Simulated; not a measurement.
# Charge state +1 of Na_Mg in MgO (Fm-3m), part 2 of 2

One charge state (+1) of a substitutional impurity in MgO (Fm-3m), run in a cell of 54 host atoms with 1 Mg taken out and 1 Na put in.

Plane-wave PAW DFT, r2SCAN; relaxation and single points of a defect supercell at fixed charge in a uniform background.

So far: The starting structure; Relaxing the atoms, r2SCAN.

**2. Relaxing the atoms, r2SCAN (continued)**

Level of this step: plane-wave PAW DFT, r2SCAN; relaxation of all atoms of a defect supercell at fixed charge in a uniform background; PAW set soft_1.

The steps of the relaxation:

| step | energy less that of the first step (eV) | largest force component (eV/Å) |
| --- | --- | --- |
| 1 | 0.0000 | 2.0467 |
| 2 | -0.8020 | 1.0249 |
| 3 | -1.1829 | 0.0782 |
| 4 | -1.1835 | 0.0689 |
| 5 | -1.1863 | 0.0096 |

The atoms that moved most (Å, from the sites as typed, ahead of the random displacement, the mean shift of all atoms taken out):

| atom | dx | dy | dz | length |
| --- | --- | --- | --- | --- |
| O46 | -0.001 | 0.104 | -0.002 | 0.104 |
| O28 | 0.002 | 0.002 | -0.104 | 0.104 |
| O50 | -0.002 | -0.002 | 0.104 | 0.104 |
| O32 | 0.002 | -0.103 | 0.002 | 0.103 |
| O34 | 0.103 | -0.002 | -0.002 | 0.103 |
| O44 | -0.103 | 0.002 | 0.002 | 0.103 |
| Mg1 | 0.005 | 0.005 | 0.016 | 0.017 |
| Mg11 | 0.004 | 0.016 | 0.005 | 0.017 |

The largest force component ends at 0.0096 eV/Å, within the tolerance of 0.02 eV/Å. The energy fell by 1.19 eV, counted from the randomly displaced start.

Neighbours of Na51 at the end:

| atom | distance (Å) |
| --- | --- |
| O34 | 2.207 |
| O32 | 2.207 |
| O44 | 2.207 |
| O28 | 2.207 |
| O50 | 2.207 |
| O46 | 2.208 |
| Mg21 | 2.961 |
| Mg47 | 2.961 |
| Mg37 | 2.961 |
| Mg9 | 2.961 |
| Mg35 | 2.961 |
| Mg13 | 2.961 |
| Mg33 | 2.966 |
| Mg53 | 2.966 |
| Mg39 | 2.967 |
| Mg15 | 2.967 |

**3. Levels and charges at this geometry**

Defect states can disperse in a cell of this size, so the energy is taken again at a 2×2×2 shifted mesh, on the relaxed structure. This run also reports how far each state near the gap is spread, and the spin density at the nuclei.

The sampling is now a 2×2×2 shifted mesh.

qp1_M2.point/input.yaml

```yaml
crystal:
  checkpoint: "../qp1_M2.relax.run"
  host: checkpoint
total_charge: 1
basis:
  ecutwfc: 500
  xc_grid: 2
hamiltonian:
  xc: r2scan
  pseudopotentials: { kind: paw, paw: { folder: soft_1 } }
kpoints:
  mp_grid: { grid: [2, 2, 2], shift: [0.5, 0.5, 0.5] }
magnetization:
  spin_polarized: true
  initial_magnetization: 2
  spin_locking: { lock_magnetization: hard }
scf:
  occupations: { method: fermi_dirac, width: 0.01 }
  max_iter: 100
output:
  forces: true
  eigenvalues: true
  charged_corrections:
    epsilon: 3.24
    static_epsilon: 10.37
    defect_position: [0.666667, 0.666667, 0.333333]
  eigenstates: { localisation: true }
  populations: true
  efg: {}
checkpoint:
  read: "../qp1_M2.relax.run"
  write: "../qp1_M2.point.run"
  compress: false
  write_wavefunctions: false
  write_every: 100000
```

Command:

```sh
dft run input.yaml --threads 4 --pin off --max-ram 7536MiB --backend cpu --events-out ev --progress --plain --runs-dir out
```

Numbers of over 12 decimals in the logs are rounded to 6 here.

What it wrote:

```text
[...]
crystal.checkpoint: the structure is that of <dir>, a `relax` run, at its step 5: its result, under r2scan at a charge of 1 e; 54 atoms read, 0 with a starting moment; crystal.structure_sha256 for this input is
[...]
Crystal: 54 atoms, lattice volume = 502.776 Å³
Basis set: ecut = 500 eV, 12675 PW (Γ), exchange–correlation on 144×144×144 points (8 copies of the dense FFT grid, shifted against one another)
Bands: 270, of which v1, the nominal top of the filled ones, is band 215 counted from 1 (214 counted from 0)
Symmetry: 1 space group operations
[...]
k-points: 4 of 8 (time reversal used)
[...]
Stability of the state it starts from, as read at its close in the collinear treatment: not read, because the mixer in use, unlike msr1, does not test its closes by its own steps (another_mixer); its run was given moments
Starting moments: Σ|m| = 2 μB on 54 of 54 sites; this step starts from the density that it was given
[...]
SCF iter   1: F=—  HF=-67019.409804 eV  |F-HF|=—  |Δ(HF+E_count)|=         —  Δρ=2.09e-3 (↑1.02e-3 ↓2.09e-3)  dr2=2.95e-2  dr2_τ=4.58e-4  dr2_m=5.60e-3  M=2.000 μB ∫|m|=2.267 μB  β_m=1.20  ethr=6.81e-6  ⟨swp⟩=6.1  Hψ=13265  notcnv=0
[...]
spin=Collinear: Kerker preconditioning applied to the charge; magnetization (m = ρ↑ − ρ↓) channel mixes plain (no charge-response kernel on spin).
SCF iter   2: F=—  HF=-67019.409720 eV  |F-HF|=—  |Δ(HF+E_count)|=   8.41e-5  Δρ=1.40e-3 (↑7.99e-4 ↓1.40e-3)  dr2=2.29e-2  dr2_τ=8.19e-5  dr2_m=8.44e-4  M=2.000 μB ∫|m|=2.257 μB  β_m=1.20  ethr=6.81e-6  ⟨swp⟩=2.9  Hψ=3406  notcnv=0  κ⁻¹=1.0e0(r=1)
[...]
SCF iter  20: F=-67019.409986 eV  HF=-67019.409986 eV  |F-HF|=1.63e-9  |Δ(HF+E_count)|=   1.40e-8  Δρ=1.49e-6 (↑1.25e-6 ↓1.49e-6)  dr2=2.66e-8  dr2_τ=3.59e-10  dr2_m=6.48e-10  M=2.000 μB ∫|m|=2.251 μB  ethr=1.21e-11  ⟨swp⟩=3.0  Hψ=4556  notcnv=0
SCF 1 converged in 20 iterations: F = -67019.409986 eV  dr2 = 2.66e-8
[...]
this state was not tested for a lower state beside it, because the mixer in use, unlike msr1, does not test its closes by its own steps (another_mixer; see scf.mixing.algorithm and scf.lower_state_search)
SCF converged after 20 iterations
Magnetization: 2.0000 μB (216.0000 up, 214.0000 down)
Absolute magnetization: 2.2510 μB (∫|ρ↑−ρ↓|, with the PAW one-centre terms)
[...]
Per-site moments (μB) at R_I (Å): [(-0.000173271, 0.831772), (0.072425, 0.866838), (-0.000704565, 0.866783), [... 51 left out ...]
Free energy (F): -67019.409986 eV
[...]
Internal energy: -67019.399262 eV  (E = F + TS)
E sigma→0 (E₀):  -67019.404624 eV
Entropy (-TS):   -0.010724 eV (-0.199 meV/atom)
Fermi energy:    7.409268 (↑ 10.586963, ↓ 7.407731) eV
[...]
--- Forces (eV/Å), atoms counted from 1 ---
  atom   1  Mg    -0.04316453    -0.04194926     0.04980272
  atom   2  O     -0.01303310    -0.01496957    -0.01664563
  [... 6 atoms left out ...]
  atom   9  Mg    -0.03340088     0.03235768     0.00358318
  [... 3 atoms left out ...]
  atom  13  Mg    -0.03159188     0.00177411     0.03409629
  [... 14 atoms left out ...]
  atom  28  O     -0.01950791    -0.02445699     0.03590115
  [... 3 atoms left out ...]
  atom  32  O     -0.01875190     0.03332158    -0.02355326
  [... 1 atom left out ...]
  atom  34  O     -0.03288564     0.01879215     0.01919903
  [... 9 atoms left out ...]
  atom  44  O      0.03265590    -0.02126465    -0.02165408
  [... 1 atom left out ...]
  atom  46  O      0.01810695    -0.03890308     0.02423963
  atom  47  Mg     0.00034945     0.03785062    -0.03376134
  [... 2 atoms left out ...]
  atom  50  O      0.02132640     0.02202245    -0.03400657
  atom  51  Na    -0.00120546     0.00133518     0.00026490
  [... 3 atoms left out ...]
  max |Σ_I F_I| component: 4.04e-2 eV/Å
--- PAW observables at the nuclei: V_zz in 10²¹ V/m², potentials from the cell's mean, atoms counted from 1 ---
  [... 16 lines on atoms farther from the defect left out ...]
  atom   9  Mg V_zz =    -0.220827   η = 0.8320   by run symmetry: allowed
            electrostatic potential = -1105.503266 V   contact ρ = 7811.457375 e/Å³   contact ρ_s (e/Å³): all electrons -0.071175, valence -0.068404
  [... 6 lines on atoms farther from the defect left out ...]
  atom  13  Mg V_zz =    -0.221859   η = 0.8110   by run symmetry: allowed
[...]
atom  28  O  V_zz =    -0.906024   η = 0.0574   by run symmetry: allowed
[...]
atom  32  O  V_zz =    -0.912917   η = 0.0647   by run symmetry: allowed
[...]
atom  34  O  V_zz =    -0.906662   η = 0.0678   by run symmetry: allowed
[...]
atom  44  O  V_zz =    -0.911634   η = 0.0649   by run symmetry: allowed
[...]
atom  46  O  V_zz =    -0.911913   η = 0.0825   by run symmetry: allowed
[...]
atom  47  Mg V_zz =    -0.224972   η = 0.7757   by run symmetry: allowed
[...]
atom  50  O  V_zz =    -0.916985   η = 0.0920   by run symmetry: allowed
[...]
atom  51  Na V_zz =    -0.027171   η = 0.0936   by run symmetry: allowed
[...]
--- Charged-cell corrections in eV (Makov–Payne, q = +1.000 e, ε = 3.240 of the electrons, 10.370 with the ions) ---
[...]
E_corr1          = +0.807157  (monopole, q²α_M/2εL)
  F Makov-Payne    = n/a  (the rows are of the electrons' constant alone; dft place-levels tells what screens the charge)
[...]
--- Band table (eV; the first three rows and the last of 8) ---
[...]
[... further k-points left out ...]
--- Löwdin populations: 54 sites ---
  site symbol       q [e]    m [muB]
     0     Mg      8.4306    -0.0041
     1      O      7.3752     0.0789
  [... 6 atoms left out ...]
     8     Mg      8.4252    -0.0042
  [... 3 atoms left out ...]
    12     Mg      8.4252    -0.0042
  [... 14 atoms left out ...]
    27      O      7.3334     0.1439
  [... 3 atoms left out ...]
    31      O      7.3331     0.1444
  [... 1 atom left out ...]
    33      O      7.3331     0.1443
  [... 9 atoms left out ...]
    43      O      7.3329     0.1447
  [... 1 atom left out ...]
    45      O      7.3330     0.1445
    46     Mg      8.4252    -0.0041
  [... 2 atoms left out ...]
    49      O      7.3326     0.1452
    50     Na      8.3058    -0.0063
  [... 3 atoms left out ...]
  spilling = 0.008091 (of n_electrons = 430.000000)
```

Elapsed: 3 min, on 4 threads of Intel Xeon Platinum 8375C at 2.90GHz (Ice Lake), shared host; peak memory 3.9 GiB.

The column dr2 measures how far the density is from self-consistency, as an energy; F and HF (Harris–Foulkes) agree once it is small.

Under r2SCAN at a 2×2×2 shifted mesh the largest force component on this structure is 0.05 eV/Å.

From eigenstates.tsv, first k-point; energies on the run's zero. The participation number counts the atoms that a state is spread over, of 54; bands count from 0.

| spin | band | energy (eV) | occupation | participation | largest share on | share |
| --- | --- | --- | --- | --- | --- | --- |
| down | 208 | 7.090 | 1.00 | 21.1 | O28 | 0.07 |
| down | 209 | 7.145 | 1.00 | 25.0 | O14 | 0.06 |
| down | 210 | 7.145 | 1.00 | 25.0 | O44 | 0.06 |
| down | 211 | 7.195 | 1.00 | 24.3 | O34 | 0.07 |
| down | 212 | 7.343 | 1.00 | 15.5 | O34 | 0.13 |
| down | 213 | 7.343 | 1.00 | 15.5 | O28 | 0.14 |
| down | 214 | 7.590 | 0.00 | 25.9 | O44 | 0.06 |
| down | 215 | 7.590 | 0.00 | 25.9 | O50 | 0.07 |
| down | 216 | 13.824 | 0.00 | 53.6 | O6 | 0.02 |
| down | 217 | 15.741 | 0.00 | 53.0 | O8 | 0.02 |
| down | 218 | 16.425 | 0.00 | 49.1 | O6 | 0.04 |
| up | 210 | 6.949 | 1.00 | 21.6 | O34 | 0.08 |
| up | 211 | 7.043 | 1.00 | 30.5 | O28 | 0.04 |
| up | 212 | 7.102 | 1.00 | 28.7 | O34 | 0.05 |
| up | 213 | 7.102 | 1.00 | 28.6 | O32 | 0.06 |
| up | 214 | 7.389 | 1.00 | 30.0 | O12 | 0.04 |
| up | 215 | 7.389 | 1.00 | 30.0 | O32 | 0.04 |
| up | 216 | 13.778 | 0.00 | 53.6 | O6 | 0.02 |
| up | 217 | 15.697 | 0.00 | 53.1 | O8 | 0.02 |
| up | 218 | 16.385 | 0.00 | 49.5 | O6 | 0.04 |
| up | 219 | 16.454 | 0.00 | 49.5 | O48 | 0.03 |
| up | 220 | 16.454 | 0.00 | 49.5 | O10 | 0.03 |

Valence electrons by atom (Löwdin), nearest atoms first, with the excess over far atoms of the same element, which can also hold differences between inequivalent host sites (the log counts sites from 0):

| atom | distance from the centre (Å) | electrons | excess |
| --- | --- | --- | --- |
| Na51 | 0.01 | 8.306 | - |
| O46 | 2.20 | 7.333 | -0.049 |
| O44 | 2.20 | 7.333 | -0.049 |
| O50 | 2.21 | 7.333 | -0.050 |
| O28 | 2.21 | 7.333 | -0.049 |
| O34 | 2.21 | 7.333 | -0.049 |
| O32 | 2.21 | 7.333 | -0.049 |
| Mg9 | 2.95 | 8.425 | -0.006 |

The largest moments in the atoms' spheres: O50 0.13, O44 0.13, O46 0.13, O32 0.13, O34 0.13, O28 0.13 μB.

Contact couplings A = (2/3) μ0 ge μB gN μN ρs / (2S h), for each element's most abundant magnetic isotope:

| atom | isotope | distance from the centre (Å) | contact spin density (e/Å³) | A (MHz) |
| --- | --- | --- | --- | --- |
| Na51 | 23Na | 0.01 | -0.0835 | -7.3 |
| O50 | 17O | 2.21 | 0.113 | -5.1 |
| O44 | 17O | 2.20 | 0.113 | -5.1 |
| O32 | 17O | 2.21 | 0.113 | -5.1 |
| O46 | 17O | 2.20 | 0.113 | -5.1 |
| O34 | 17O | 2.21 | 0.113 | -5.1 |
| O28 | 17O | 2.21 | 0.112 | -5.0 |
| O42 | 17O | 4.70 | 0.0580 | -2.6 |
| O18 | 17O | 4.70 | 0.0577 | -2.6 |
| O2 | 17O | 4.70 | 0.0575 | -2.6 |

From the caveats of place-levels on the r2SCAN run of this state at a 2×2×2 shifted mesh, each cut to its opening words:

- charge +1 (2 μB): it parts from the run at its places by a charge that spreads by about 2.7 Å along one vector (1.3 Å or more is wide), by its potential at epsilon 3.24, taken [...]
- charge +1 (2 μB): its alignment with the host at atomic sites is doubtful: the cell is too small to show whether the defect's potential has decayed: take a larger one
- charge +1 (2 μB): flagged: stability check not made

**4. Outcome**

```yaml
charge: +1
total_moment: 2.00 μB, locked in the input
energy_gained_in_the_first_finished_relaxation_of_this_state_as_set_up: 1.19 eV, from the randomly displaced start
largest_displacement_from_the_ideal_sites: 0.10 Å
neighbours_of_na51: O 2.21, O 2.21, O 2.21, O 2.21, O 2.21, O 2.21 Å
move_of_na51_off_its_site: 0.00 Å
states_at_the_filling_edge: filled in part
largest_moment_in_an_atom_s_sphere: 0.13 μB on O50; 5 others come within a tenth of that
```

In words: At charge +1 the cell relaxes by 1.19 eV from its start (a figure that depends in part on that start) in its first finished relaxation; after the last one (r2SCAN) atoms stand up to 0.10 Å from the ideal sites. place-levels (r2SCAN) holds charge +1 at 0 μB (lowest) and 2 μB (0.00 eV over the lowest), and puts (+1/0) at 0.00 eV (with band filling) above the valence top, with a gap of 5.68 eV. The energy fell by 1.186 eV from the randomly displaced start; against the sites as typed, O46 ends farthest off, by 0.10 Å, once the mean shift is taken out. Under r2SCAN at a 2×2×2 shifted mesh, some levels at the filling edge are filled in part, under a smearing of 0.01 eV. Under r2SCAN the spin or a carrier reads as spread out; as far as it is, those hyperfine couplings shrink as the cell grows and aren't those of a centre alone. What this leaves open: the images are only 8.9 Å apart; r2SCAN makes the gap too small and tends to spread out bound carriers.

[Logs are printed without paths, hosts, clocks, repeated set-up lines and the standing remarks that a program may print on its own settings, such as how far it seeks lower states.]

[Hosts, paths, dates, database ids (printed as entryN), source tags and the programs' standing remarks are cut or masked in the printed files.]

[A defect's name tells the site on which it was built; relaxed atoms can leave that site.]

[For some hosts the program warned that the k-mesh of the response run may be too coarse for force constants and the static dielectric constant; such warnings are not shown here.]
